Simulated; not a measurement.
# GeSe (Pnma): the G0W0 gap against the k mesh

How dense a mesh does GW need for GeSe (Pnma), and how does the time grow?

Program: an electronic-structure code. Level of theory: G0W0 on PBE, plane waves, PAW. Results are calculated unless marked as measured.

Most raw output is cut from this account.

The database entry behind the starting cell differs from later determinations by our own check (about 0.3 % short), so it need not match the best structure at ambient conditions.

**1. Starting point**

The structure is orthorhombic, space group Pnma (No. 62). The conventional cell has a = 10.790 Å, b = 3.820 Å, c = 4.380 Å, α = 90.00°, β = 90.00°, γ = 90.00°. Nearest to Ge lie 3 Se at 2.54 to 2.58 Å. Se has 3 Ge at 2.54 to 2.58 Å nearest. Farther neighbours and most contacts between anions are not listed.

The cell and positions come from the Crystallography Open Database and are kept as given unless a step says otherwise. The default PAW set here is soft_2. Its files were made with PBE.

**2. The 2×2×2 mesh**

Now the one-shot GW correction: screening in the RPA, then the self-energy of the levels asked for.

File input.yaml:

```yaml
crystal:
  lattice:
    - [10.79, 0.0, 0.0]
    - [0.0, 3.82, 0.0]
    - [0.0, 0.0, 4.38]
  atoms:
    - { symbol: Ge, position: [0.121, 0.75, 0.894] }
    - { symbol: Ge, position: [0.621, 0.75, 0.606] }
    - { symbol: Ge, position: [0.379, 0.25, 0.394] }
    - { symbol: Ge, position: [0.879, 0.25, 0.106] }
    - { symbol: Se, position: [0.852, 0.75, 0.497] }
    - { symbol: Se, position: [0.352, 0.75, 0.003] }
    - { symbol: Se, position: [0.648, 0.25, 0.997] }
    - { symbol: Se, position: [0.148, 0.25, 0.503] }
kpoints:
  mp_grid: { grid: [2, 2, 2] }
hamiltonian:
  xc: pbe
scf:
  occupations: { method: fixed }
gw:
  n_empty_bands: 409
  ecut_chi: 100
  qp_bands: [v2, c2]
  qp_kpoints: band_edges
  screening: { model: contour_deformation }
```

On the command line:

```console
$ dft run input.yaml --threads 3 --pin off --max-ram 64512MiB --backend cuda --events-out ev --progress --plain --runs-dir out --devices 1 --max-vram 24GiB  # rebuilt from the run's record
```

Wall time 14 s (1 × NVIDIA H100 80GB HBM3 (shared by 3 runs) with 3 threads of AMD EPYC 7R13 (Zen 3), shared host); peak memory 1.7 GiB.

This step gave:

| Quantity | Value |
| --- | --- |
| bands summed | 469 |
| RPA ε∞ on this mesh (eigenvalues) | 15.87, 17.00, 21.33 |
| plane waves in the screening matrix | 397 |
| q-points in the mesh | 8 |
| G0W0 gap on the mesh | 1.013 eV |
| k of the valence top | 0, 0, 0 |
| k of the conduction bottom | 0, 0, 0 |
| starting gap on the mesh | 0.6986 eV |
| Z at the valence top | 0.7572 |
| Z at the conduction bottom | 0.7841 |
| least direct G0W0 gap on the computed points | 1.013 eV |

The gap on the mesh goes from 0.70 eV to 1.01 eV, a correction of +0.31 eV. Between the two edge states, bare exchange in place of the xc potential would open the gap by 4.41 eV, and correlation takes back 4.10 eV.

**3. The 2×4×2 mesh**

Only the mesh changes. It samples the long-range screening, which converges on its own terms.

input.yaml, as its differences from that of step 2:

```diff
@@ -15,3 +15,3 @@
 kpoints:
-  mp_grid: { grid: [2, 2, 2] }
+  mp_grid: { grid: [2, 4, 2] }
 hamiltonian:
```

Wall time 30 s (1 × NVIDIA H100 80GB HBM3 (shared by 3 runs) with 3 threads); peak memory 1.9 GiB.

This step gave:

```yaml
bands_summed: 469
rpa_eps_infinity_on_this_mesh_eigenvalues: 12.91, 14.05, 21.16
plane_waves_in_the_screening_matrix: 397
q_points_in_the_mesh: 16
g0w0_gap_on_the_mesh: 1.076 eV
k_of_the_valence_top: 0, 0, 0
k_of_the_conduction_bottom: 0, 0, 0
starting_gap_on_the_mesh: 0.7351 eV
z_at_the_valence_top: 0.7540
z_at_the_conduction_bottom: 0.7737
least_direct_g0w0_gap_on_the_computed_points: 1.076 eV
```

Against the run with 2×2×2 mesh, 409 empty bands, screening to 100 eV, the gap moves by +0.06 eV, while the start moved by +0.04 eV.

**4. The 2×4×4 mesh**

input.yaml, as its differences from that of step 3:

```diff
@@ -15,3 +15,3 @@
 kpoints:
-  mp_grid: { grid: [2, 4, 2] }
+  mp_grid: { grid: [2, 4, 4] }
 hamiltonian:
```

The job ended after 20 s (1 × NVIDIA H100 80GB HBM3 (shared by 3 runs) with 3 threads; peak memory 2.2 GiB; 34 s of CPU time).

Numbers from this step:

```
bands summed                                 : 469
RPA ε∞ on this mesh (eigenvalues)            : 13.16, 14.10, 21.60
plane waves in the screening matrix          : 397
G0W0 gap on the mesh                         : 1.075 eV
k of the valence top                         : 0, 0, 0
k of the conduction bottom                   : 0, 0, 0
starting gap on the mesh                     : 0.7349 eV
least direct G0W0 gap on the computed points : 1.075 eV
```

Against the run with 2×4×2 mesh, 409 empty bands, screening to 100 eV, the gap moves by −0.001 eV.

**5. The 2×6×6 mesh**

input.yaml, as its differences from that of step 4:

```diff
@@ -15,3 +15,3 @@
 kpoints:
-  mp_grid: { grid: [2, 4, 4] }
+  mp_grid: { grid: [2, 6, 6] }
 hamiltonian:
```

Run time: 1.9 min. Hardware: 1 × NVIDIA H100 80GB HBM3 (shared by 3 runs) with 3 threads; peak memory 3 GiB.

Numbers from this step:

```
bands summed                                 : 469
RPA ε∞ on this mesh (eigenvalues)            : 16.33, 16.81, 21.65
plane waves in the screening matrix          : 397
G0W0 gap on the mesh                         : 0.9384 eV
k of the valence top                         : 0, 0, 0.3333
k of the conduction bottom                   : 0, 0, 0
starting gap on the mesh                     : 0.6362 eV
least direct G0W0 gap on the computed points : 1.068 eV
```

Against the run with 2×4×4 mesh, 409 empty bands, screening to 100 eV, the gap moves by −0.14 eV, while the start moved by −0.10 eV. A band edge is found at another k point on this mesh.

**6. The meshes together**

Times are wall times on 1 × NVIDIA H100 80GB HBM3 (shared by 3 runs) with 3 threads of AMD EPYC 7R13 (Zen 3), shared host, good to a factor of about two.

```csv
mesh,points,irreducible,start (eV),G0W0 (eV),shift (eV),RPA ε∞ (mean),time
2×2×2,8,8,0.699,1.013,+0.314,18.07,14 s
2×4×2,16,12,0.735,1.076,+0.341,16.04,30 s
2×4×4,32,18,0.735,1.075,+0.340,16.28,20 s
2×6×6,72,32,0.636,0.938,+0.302,18.27,1.9 min
```

**7. Results**

```yaml
2x2x2: 1.013 eV (shift +0.314)
2x4x2: 1.076 eV (shift +0.341)
2x4x4: 1.075 eV (shift +0.340)
2x6x6: 0.938 eV (shift +0.302)
settings: PBE start, 409 empty bands, 100 eV
```

The shift is +0.31 eV on 2×2×2 and +0.30 eV on 2×6×6. On 2×6×6 the edges lie at (0.000, 0.000, 0.333) and Γ, on 2×4×4 at Γ and Γ, so these two shifts belong to different pairs of states. The RPA ε∞ (mean) ranges from 16.04 to 18.27 and ends at 18.27. The starting gap changes too, by 0.10 eV, since the meshes hold different points and converge the density differently. From 8 to 72 points the time grows 8.3-fold. Bands and cutoff are modest here, so the values stand off the basis limit. The 2×6×6 mesh is coarse for this cell (its supercell is 22 Å along the shortest edge). The RPA ε∞ on it, from the PBE start, is 16.33, 16.81 and 21.65; such meshes misread the long-range screening, most where the gap is narrow. The many-body steps are scalar-relativistic: spin-orbit coupling is not in them.

[Paths, hosts, dates, memory and timing lines, banners, echoed tables and standing remarks are left out of the program output.]

[Logs are printed without paths, hosts, clocks, repeated set-up lines and the standing remarks that a program may print on its own settings, such as how far it seeks lower states.]

[Runs of the session that timed out or met a known fault of the program may be left out.]

[Cells called generated may have been cut or substituted from an entry of the Crystallography Open Database or the Materials Project.]

[Hosts, paths, dates, database ids (printed as entryN), source tags and the programs' standing remarks are cut or masked in the printed files.]
